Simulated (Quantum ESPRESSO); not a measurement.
**Angle-resolved view of monolayer H-MoSe2, strain -3 %**

Wanted: the bands by layer, the work function or ionisation potential, and valence spectra of monolayer H-MoSe2, strain -3 %.

Main program and level: Quantum ESPRESSO 7.5; DFT, PBEsol, plane waves, ultrasoft GBRV pseudopotentials, scalar-relativistic.

### Step 1. Set-up

The cell holds 3 atoms: 2 Se and 1 Mo. Its edges and angles: a = 3.193 Å, b = 3.193 Å, c = 18.226 Å, α = 90.0°, β = 90.0°, γ = 120.0°. It derives from MoSe2. How the cell was made: sheets cut from a layered crystal; 1 sheet; biaxial strain (%): -3. Regions: L1, 1 atom (1 Se); L2, 1 atom (1 Mo); L3, 1 atom (1 Se). Vacuum lies along c.

### Step 2. Relaxation

Levels and vacuum steps follow bond lengths, so the atoms are relaxed first. A dispersion term is on.

File relax.in:

```
&control
  calculation = 'relax'
  prefix = 'pes'
  outdir = './tmp'
  pseudo_dir = './pp'
  tprnfor = .true.
  nstep = 45
  forc_conv_thr = 0.00117
/
&system
  ibrav = 0
  nat = 3
  ntyp = 2
  ecutwfc = 40.0
  ecutrho = 200.0
  occupations = 'smearing'
  nbnd = 21
  smearing = 'fd'
  degauss = 0.00147
  vdw_corr = 'dft-d3'
  dftd3_version = 4
/
&electrons
  conv_thr = 1.8e-08
  mixing_beta = 0.3
  electron_maxstep = 120
  mixing_mode = 'local-TF'
/
&ions
/
ATOMIC_SPECIES
Se 78.9710 se_pbesol_v1.uspp.F.UPF
Mo 95.9500 mo_pbesol_v1.uspp.F.UPF
CELL_PARAMETERS angstrom
 3.193241836 0.000000000 0.000000000
 -1.596620918 2.765428550 0.000000000
 0.000000000 0.000000000 18.225535999
ATOMIC_POSITIONS crystal
Se 0.000000000 0.000000000 0.588489469
Mo 0.333333333 0.666666667 0.499822666
Se 0.000000000 0.000000000 0.411510531
K_POINTS automatic
6 6 1 0 0 0
```

Run with:

```
> OMP_NUM_THREADS=1 mpirun -n 4 pw.x -nk 4 -in relax.in > relax.out
```

Log:

```text
Program PWSCF v.7.5 starts

     This program is part of the open-source Quantum ESPRESSO suite
     for quantum simulation of materials; please cite
         "P. Giannozzi et al., J. Phys.:Condens. Matter 21 395502 (2009);
         "P. Giannozzi et al., J. Phys.:Condens. Matter 29 465901 (2017);
         "P. Giannozzi et al., J. Chem. Phys. 152 154105 (2020);
          URL
     in publications or presentations arising from this work. More details at

     Parallel version (MPI & OpenMP), running on       4 processor cores
     Number of MPI processes:                 4
     Threads/MPI process:                     1

     MPI processes distributed on     1 nodes
     43995 MiB available memory on the printing compute node when the environment starts

     Current dimensions of program PWSCF are:
     Max number of different atomic species (ntypx) = 10
     Max number of k-points (npk) =  40000
     Max angular momentum in pseudopotentials (lmaxx) =  4
     Message from routine setup:
     using ibrav=0 with symmetry is DISCOURAGED, use correct ibrav instead

     K-points division:     npool     =       4
     Subspace diagonalization in iterative solution of the eigenvalue problem:
     a serial algorithm will be used

     G-vector sticks info
     --------------------
     sticks:   dense  smooth     PW     G-vecs:    dense   smooth      PW
     Sum         499     397    121                51989    37039    6365

     Using Slab Decomposition

     bravais-lattice index     =            0
     lattice parameter (alat)  =       6.0344  a.u.
     unit-cell volume          =    1086.1034 (a.u.)^3
     number of atoms/cell      =            3
     number of atomic types    =            2
     number of electrons       =        26.00
     number of Kohn-Sham states=           21
     kinetic-energy cutoff     =      40.0000  Ry
     charge density cutoff     =     200.0000  Ry
     scf convergence threshold =      1.8E-08
     mixing beta               =       0.3000
     number of iterations used =            8  local-TF  mixing
     energy convergence thresh.=      1.0E-04
     force convergence thresh. =      1.2E-03
     Exchange-correlation= SLA  PW   PSX  PSC
                           (   1   4  10   8   0   0   0)
     nstep                     =           45

     celldm(1)=   6.034353  celldm(2)=   0.000000  celldm(3)=   0.000000
     celldm(4)=   0.000000  celldm(5)=   0.000000  celldm(6)=   0.000000

     crystal axes: (cart. coord. in units of alat)
               a(1) = (   1.000000   0.000000   0.000000 )
               a(2) = (  -0.500000   0.866025   0.000000 )
               a(3) = (   0.000000   0.000000   5.707534 )

     reciprocal axes: (cart. coord. in units 2 pi/alat)
               b(1) = (  1.000000  0.577350 -0.000000 )
               b(2) = (  0.000000  1.154701  0.000000 )
               b(3) = (  0.000000 -0.000000  0.175207 )

     PseudoPot. # 1 for Se read from file:
     ./pp/se_pbesol_v1.uspp.F.UPF
     Pseudo is Ultrasoft + core correction, Zval =  6.0
     Generated by new atomic code, or converted to UPF format
     Using radial grid of  877 points,  6 beta functions with:
                l(1) =   0
                l(2) =   0
                l(3) =   1
                l(4) =   1
                l(5) =   2
                l(6) =   2
     Q(r) pseudized with  8 coefficients,  rinner =    1.300   1.300   1.300
                                                       1.300   1.300

     PseudoPot. # 2 for Mo read from file:
     ./pp/mo_pbesol_v1.uspp.F.UPF
     Pseudo is Ultrasoft + core correction, Zval = 14.0
     Generated by new atomic code, or converted to UPF format
     Using radial grid of  889 points,  6 beta functions with:
                l(1) =   0
                l(2) =   0
                l(3) =   1
                l(4) =   1
                l(5) =   2
                l(6) =   2
     Q(r) pseudized with  6 coefficients,  rinner =    1.000   1.000   1.000
                                                       1.000   1.000

     atomic species   valence    mass     pseudopotential
     Se                6.00    78.97100     Se( 1.00)
     Mo               14.00    95.95000     Mo( 1.00)

      6 Sym. Ops. (no inversion) found

   Cartesian axes

     site n.     atom                  positions (alat units)
         1        Se     tau(   1) = (   0.0000000   0.0000000   3.3588236  )
         2        Mo     tau(   2) = (  -0.0000000   0.5773503   2.8527548  )
         3        Se     tau(   3) = (   0.0000000   0.0000000   2.3487103  )

     --------------------------------------------
     DFT-D3 Dispersion Correction (3-body terms):
     --------------------------------------------
       Reference C6 values for interpolation:

         atom   Coordination number   C6
         Se         0.000           427.35
         Se         0.990           427.57
         Se         1.981           421.05
         Mo         0.000          1691.79
         Mo         1.942          1004.01
         Mo        11.056           674.22

       Values used:

         atom   Coordination number  R0_AB[au]  C6      C8
         Se         4.556            3.332    421.05  29958.36
         Mo         9.957            3.547    674.22  77634.20
         Se         4.558            3.332    421.05  29958.36

         Molecular C6 ( Ry / a.u.^6 ) =      4486.39

     number of k points=     7  Fermi-Dirac smearing, width (Ry)=  0.0015
                       cart. coord. in units 2pi/alat
        k(    1) = (   0.0000000   0.0000000   0.0000000), wk =   0.0555556
        k(    2) = (   0.0000000   0.1924501   0.0000000), wk =   0.3333333
        k(    3) = (   0.0000000   0.3849002   0.0000000), wk =   0.3333333
        k(    4) = (   0.0000000  -0.5773503   0.0000000), wk =   0.1666667
        k(    5) = (   0.1666667   0.2886751   0.0000000), wk =   0.3333333
        k(    6) = (   0.1666667   0.4811252   0.0000000), wk =   0.6666667
        k(    7) = (   0.3333333   0.5773503   0.0000000), wk =   0.1111111

     Dense  grid:    51989 G-vectors     FFT dimensions: (  27,  27, 160)

     Smooth grid:    37039 G-vectors     FFT dimensions: (  25,  25, 144)

     Estimated max dynamical RAM per process >      79.74 MB

     Estimated total dynamical RAM >     280.88 MB

     Initial potential from superposition of free atoms

     starting charge      25.9989, renormalised to      26.0000

     negative rho (up, down):  2.318E-03 0.000E+00
     Starting wfcs are   21 randomized atomic wfcs

     total cpu time spent up to now is        0.7 secs

[...]
one-electron contribution =    -929.08947243 Ry
     hartree contribution      =     466.57242881 Ry
     xc contribution           =     -78.22315968 Ry
     ewald contribution        =     314.64067208 Ry
     DFT-D3 Dispersion         =      -0.06429026 Ry

     convergence has been achieved in  10 iterations

[...]
Forces acting on atoms (cartesian axes, Ry/au):

     atom    1 type  1   force =     0.00000000    0.00000000    0.00042194
     atom    2 type  2   force =     0.00000000    0.00000000    0.00002725
     atom    3 type  1   force =     0.00000000   -0.00000000   -0.00044919

     Total force =     0.000617     Total SCF correction =     0.000012
     Energy error            =      1.6E-04 Ry
     Gradient error          =      4.5E-04 Ry/Bohr

     number of scf cycles    =   4
     number of bfgs steps    =   3

     energy             old  =    -226.1636663510 Ry
     energy             new  =    -226.1638214794 Ry

     CASE: energy            _new < energy            _old

     new trust radius        =       0.0012051947 bohr
     new conv_thr            =       0.0000000002 Ry

ATOMIC_POSITIONS (crystal)
Se               0.0000000000        0.0000000000        0.5924552316
Mo               0.3333333330        0.6666666670        0.4999408224
Se               0.0000000000        0.0000000000        0.4074266120

     XML data file
     NEW-OLD atomic charge density approx. for the potential

     negative rho (up, down):  2.369E-03 0.000E+00

     total cpu time spent up to now is       35.2 secs

     per-process dynamical memory:    46.9 Mb

     Self-consistent Calculation

     iteration #  1     ecut=    40.00 Ry     beta= 0.30
     Davidson diagonalization with overlap
     ethr =  1.00E-06,  avg # of iterations =  2.0

     Threshold (ethr) on eigenvalues was too large:
     Diagonalizing with lowered threshold

     Davidson diagonalization with overlap
     ethr =  6.44E-10,  avg # of iterations =  5.1

     negative rho (up, down):  2.369E-03 0.000E+00

     total cpu time spent up to now is       36.4 secs

     total energy              =    -226.16382203 Ry
     estimated scf accuracy    <       0.00000022 Ry

     iteration #  2     ecut=    40.00 Ry     beta= 0.30
     Davidson diagonalization with overlap
     ethr =  8.60E-10,  avg # of iterations =  1.0

     negative rho (up, down):  2.368E-03 0.000E+00

     total cpu time spent up to now is       37.2 secs

     total energy              =    -226.16382201 Ry
     estimated scf accuracy    <       0.00000008 Ry

     iteration #  3     ecut=    40.00 Ry     beta= 0.30
     Davidson diagonalization with overlap
     ethr =  2.94E-10,  avg # of iterations =  1.7

     negative rho (up, down):  2.367E-03 0.000E+00

     total cpu time spent up to now is       37.9 secs

     total energy              =    -226.16382202 Ry
     estimated scf accuracy    <          5.9E-09 Ry

     iteration #  4     ecut=    40.00 Ry     beta= 0.30
     Davidson diagonalization with overlap
     ethr =  2.25E-11,  avg # of iterations =  2.4

     negative rho (up, down):  2.367E-03 0.000E+00

     total cpu time spent up to now is       38.6 secs

     total energy              =    -226.16382202 Ry
     estimated scf accuracy    <          5.5E-10 Ry

     iteration #  5     ecut=    40.00 Ry     beta= 0.30
     Davidson diagonalization with overlap
     ethr =  2.12E-12,  avg # of iterations =  3.6

     negative rho (up, down):  2.367E-03 0.000E+00

     total cpu time spent up to now is       39.4 secs

     total energy              =    -226.16382202 Ry
     estimated scf accuracy    <          1.8E-10 Ry

     iteration #  6     ecut=    40.00 Ry     beta= 0.30
     Davidson diagonalization with overlap
     ethr =  7.08E-13,  avg # of iterations =  2.7

     negative rho (up, down):  2.369E-03 0.000E+00

     total cpu time spent up to now is       39.9 secs

     End of self-consistent calculation

          k = 0.0000 0.0000 0.0000 (  4593 PWs)   bands (ev):

[...]
3.9566   4.8346   5.2767   5.8593   7.1206

          k = 0.0000 0.1925 0.0000 (  4613 PWs)   bands (ev):

[...]
4.2038   5.4135   5.8378   6.4960   7.9929

          k = 0.0000 0.3849 0.0000 (  4640 PWs)   bands (ev):

[...]
4.6965   6.8763   7.2685   7.7151   8.0139

          k = 0.0000-0.5774 0.0000 (  4644 PWs)   bands (ev):

   -60.0970 -34.4455 -34.3136 -34.1671 -11.9552 -11.8925  -5.5793  -4.7029
    -3.5088  -2.2384  -1.6499  -0.2945   0.1239   2.7924   3.0746   4.1863
     4.8090   6.1578   7.8959   8.1227   8.7113

          k = 0.1667 0.2887 0.0000 (  4628 PWs)   bands (ev):

   -60.1107 -34.3432 -34.2951 -34.1535 -12.9402 -12.4150  -4.2830  -3.2922
    -3.1264  -2.5730  -1.2069  -0.5323  -0.1997   2.0359   2.9413   2.9780
     4.6363   6.4578   6.8906   7.4799   8.8849

          k = 0.1667 0.4811 0.0000 (  4655 PWs)   bands (ev):

   -60.0970 -34.4002 -34.3136 -34.2142 -11.9925 -11.8888  -4.9958  -4.5091
    -3.2863  -2.7212  -1.8337  -1.3903   0.1517   2.5440   3.2768   3.4861
     4.7868   7.0251   8.4150   8.4834   9.1533

          k = 0.3333 0.5774 0.0000 (  4710 PWs)   bands (ev):

   -60.0924 -34.3553 -34.3154 -34.3038 -11.6723 -11.6344  -4.9094  -4.3570
    -3.7677  -2.9250  -2.7161  -1.8232   0.5216   2.3570   2.9392   3.8748
     5.3839   7.3323   7.3693   9.5083  10.5583

     the Fermi energy is     1.3164 ev

!    total energy              =    -226.16382202 Ry
     estimated scf accuracy    <          7.5E-11 Ry
     smearing contrib. (-TS)   =      -0.00000000 Ry
     internal energy E=F+TS    =    -226.16382202 Ry

     The total energy is F=E-TS. E is the sum of the following terms:
     one-electron contribution =    -928.92879876 Ry
     hartree contribution      =     466.49260284 Ry
     xc contribution           =     -78.22209234 Ry
     ewald contribution        =     314.55874958 Ry
     DFT-D3 Dispersion         =      -0.06428334 Ry

     convergence has been achieved in   6 iterations

     negative rho (up, down):  2.369E-03 0.000E+00

     Forces acting on atoms (cartesian axes, Ry/au):

     atom    1 type  1   force =     0.00000000    0.00000000    0.00000741
     atom    2 type  2   force =     0.00000000    0.00000000    0.00000171
     atom    3 type  1   force =     0.00000000    0.00000000   -0.00000912

     Total force =     0.000012     Total SCF correction =     0.000019
     SCF correction compared to forces is large: reduce conv_thr to get better values
     Energy error            =      5.4E-07 Ry
     Gradient error          =      9.1E-06 Ry/Bohr

     bfgs converged in   5 scf cycles and   4 bfgs steps
     (criteria: energy <  1.0E-04 Ry, force <  1.2E-03 Ry/Bohr)

     End of BFGS Geometry Optimization

     Final energy             =    -226.1638220204 Ry

     File ./tmp/pes.bfgs deleted, as requested
Begin final coordinates

ATOMIC_POSITIONS (crystal)
Se               0.0000000000        0.0000000000        0.5924552316
Mo               0.3333333330        0.6666666670        0.4999408224
Se               0.0000000000        0.0000000000        0.4074266120
End final coordinates

     XML data file, charge density, pseudopotentials, collected wavefunctions

     Called by init_run:

     Called by electrons:

     Called by c_bands:

     Called by *egterg:

     Called by h_psi:
                                        0.00s GPU  (     414 calls)

     General routines

     Parallel routines

=------------------------------------------------------------------------------=
   JOB DONE.
=------------------------------------------------------------------------------=
Note: The following floating-point exceptions are signalling: IEEE_UNDERFLOW_FLAG
Note: The following floating-point exceptions are signalling: IEEE_UNDERFLOW_FLAG
Note: The following floating-point exceptions are signalling: IEEE_UNDERFLOW_FLAG
Note: The following floating-point exceptions are signalling: IEEE_UNDERFLOW_FLAG
```

Run time: 41 s. Hardware: 4 MPI ranks of Arm Neoverse V1, shared host; 2.7 min of CPU time.

The steps of the relaxation:

```csv
step,energy less that of the first step (eV),largest force (eV/Å)
1,0.0000,1.4742
2,-0.0653,0.8248
3,-0.0987,0.1973
4,-0.1008,0.0115
5,-0.1009,0.0002
```

The atoms that moved most (Å):

```csv
atom,dx,dy,dz,length
Se3,0.000,0.000,-0.074,0.074
Se1,0.000,0.000,0.072,0.072
```

Final coordinates:

```cif
data_structure
_symmetry_space_group_name_H-M 'P 1'
_symmetry_Int_Tables_number 1
_cell_length_a 3.1932
_cell_length_b 3.1932
_cell_length_c 18.2255
_cell_angle_alpha 90.000
_cell_angle_beta 90.000
_cell_angle_gamma 120.000
_cell_volume 160.94
loop_
_atom_site_label
_atom_site_type_symbol
_atom_site_fract_x
_atom_site_fract_y
_atom_site_fract_z
_atom_site_occupancy
Se1 Se 0.00000 0.00000 0.59246 1
Mo2 Mo 0.33333 0.66667 0.49994 1
Se3 Se 0.00000 0.00000 0.40743 1
```

A gap read on the k-mesh alone can miss the band edges.

This step gave:

| Item | Value |
| --- | --- |
| free energy | -3077.1156 eV |
| Fermi energy | 1.316 eV |
| gap on the k-mesh | 1.514 eV |

The relaxation ends 34 meV an atom lower, with a largest force of 2.3e-4 eV/Å.

[end of part 1 of 4]

[Logs are printed without paths, hosts, clocks, repeated set-up lines and the standing remarks that a program may print on its own settings, such as how far it seeks lower states.]

[Hosts, paths, dates, database ids (printed as entryN), source tags and the programs' standing remarks are cut or masked in the printed files.]

[Maps of the electrostatic potential energy from the unnamed code leave out the sawtooth potential of an applied field or a dipole correction, so their vacuum need not be flat; work functions include it.]
